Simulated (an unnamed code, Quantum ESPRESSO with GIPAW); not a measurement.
# C6H12N3P: reducing one 13C shielding tensor by hand

A GIPAW calculation (PBEsol, plane-wave PAW, Quantum ESPRESSO with GIPAW in a patched development version; no macroscopic shape term) gives this shielding tensor, in ppm and Cartesian axes, for one C site of C6H12N3P (atom 8; CNH2P; site symmetry m):

```
     97.78        4.74        6.95
      4.74      103.26       -4.01
      3.86       -2.23      141.00
```

The cell is the R3m form of a database entry, atoms relaxed, static and at 0 K.

Reference lines, from the same functional and files: 13C: δ = (162.2 − σ), zero at TMS, fitted to 6 measured values, from C, KHCO3, Li2CO3, MgCO3, Na2CO3 and SiC, with a scatter of 0.77 ppm r.m.s., on σ without the shape term. Kinds of site that fitted badly were split off after the misses were seen, so the scatter is that of the points kept.

**Task.** Find the isotropic shielding, the principal values, span and skew, and the reduced anisotropy and asymmetry, and turn them into shifts.

1. The isotropic value is a third of the trace: (97.78 + 103.26 + 141.00) / 3 = 114.0 ppm.

2. Line positions depend to first order on the symmetric part alone, (σ + σᵀ)/2. The antisymmetric part, at most 1.5 ppm here, drops out. Less the isotropic value, the symmetric part is

```
    -16.23        4.74        5.40
      4.74      -10.75       -3.12
      5.40       -3.12       26.99
```

3. For this traceless matrix D, let p = tr(D²)/6 = 205.0 and q = det(D)/2 = 2208. With φ = arccos(q / p^(3/2)) / 3 = 13.74°, the eigenvalues are 2√p cos(φ + 120°·m): 27.8, -8.0 and -19.8. So σ11 = 94.2, σ22 = 106.0 and σ33 = 141.8 ppm.

4. Span Ω = σ33 − σ11 = 47.6 ppm. Skew κ = 3(σ_iso − σ22)/Ω = 0.51.

5. In the Haeberlen order, zz is the value farthest from σ_iso (141.8), yy the nearest (106.0). The reduced anisotropy is σ_zz − σ_iso = 27.8 ppm and η = (σ_yy − σ_xx)/(σ_zz − σ_iso) = 0.42.

6. On the shift scale δ = (162.2 − σ): δ_iso = 48.2 ppm, δ11 = 68.0, δ22 = 56.2, δ33 = 20.4 ppm. From the shielding alone, a static powder pattern of a rigid site has its edges at δ11 and δ33 and its peak at δ22; dipolar coupling to nearby protons would widen it unless decoupled. The line's scatter, 0.77 ppm, is the least error to expect on δ_iso.

Wall times in the study that this comes from, which may hold more runs than are used here (PBEsol, PH12C6N3, 22 atoms, k-mesh 4×4×4, cutoff 55 Ry), all on 4 MPI ranks of Arm Neoverse V1, shared host:

| program | run | wall time |
| --- | --- | --- |
| Quantum ESPRESSO's pw.x | SCF | 49 s |
| Quantum ESPRESSO's gipaw.x | NMR shieldings | 9.3 min |

Each time is that of one step. Some steps read the files of earlier runs, which need not all be listed here.

[Banner, clock, file and message-heading lines were taken out of the pw.x and gipaw.x logs.]

[Logs are printed without paths, hosts, clocks, repeated set-up lines and the standing remarks that a program may print on its own settings, such as how far it seeks lower states.]

[Hosts, paths, dates, database ids (printed as entryN), source tags and the programs' standing remarks are cut or masked in the printed files.]

[This study's Quantum ESPRESSO runs used a patched development version (8.0dev).]
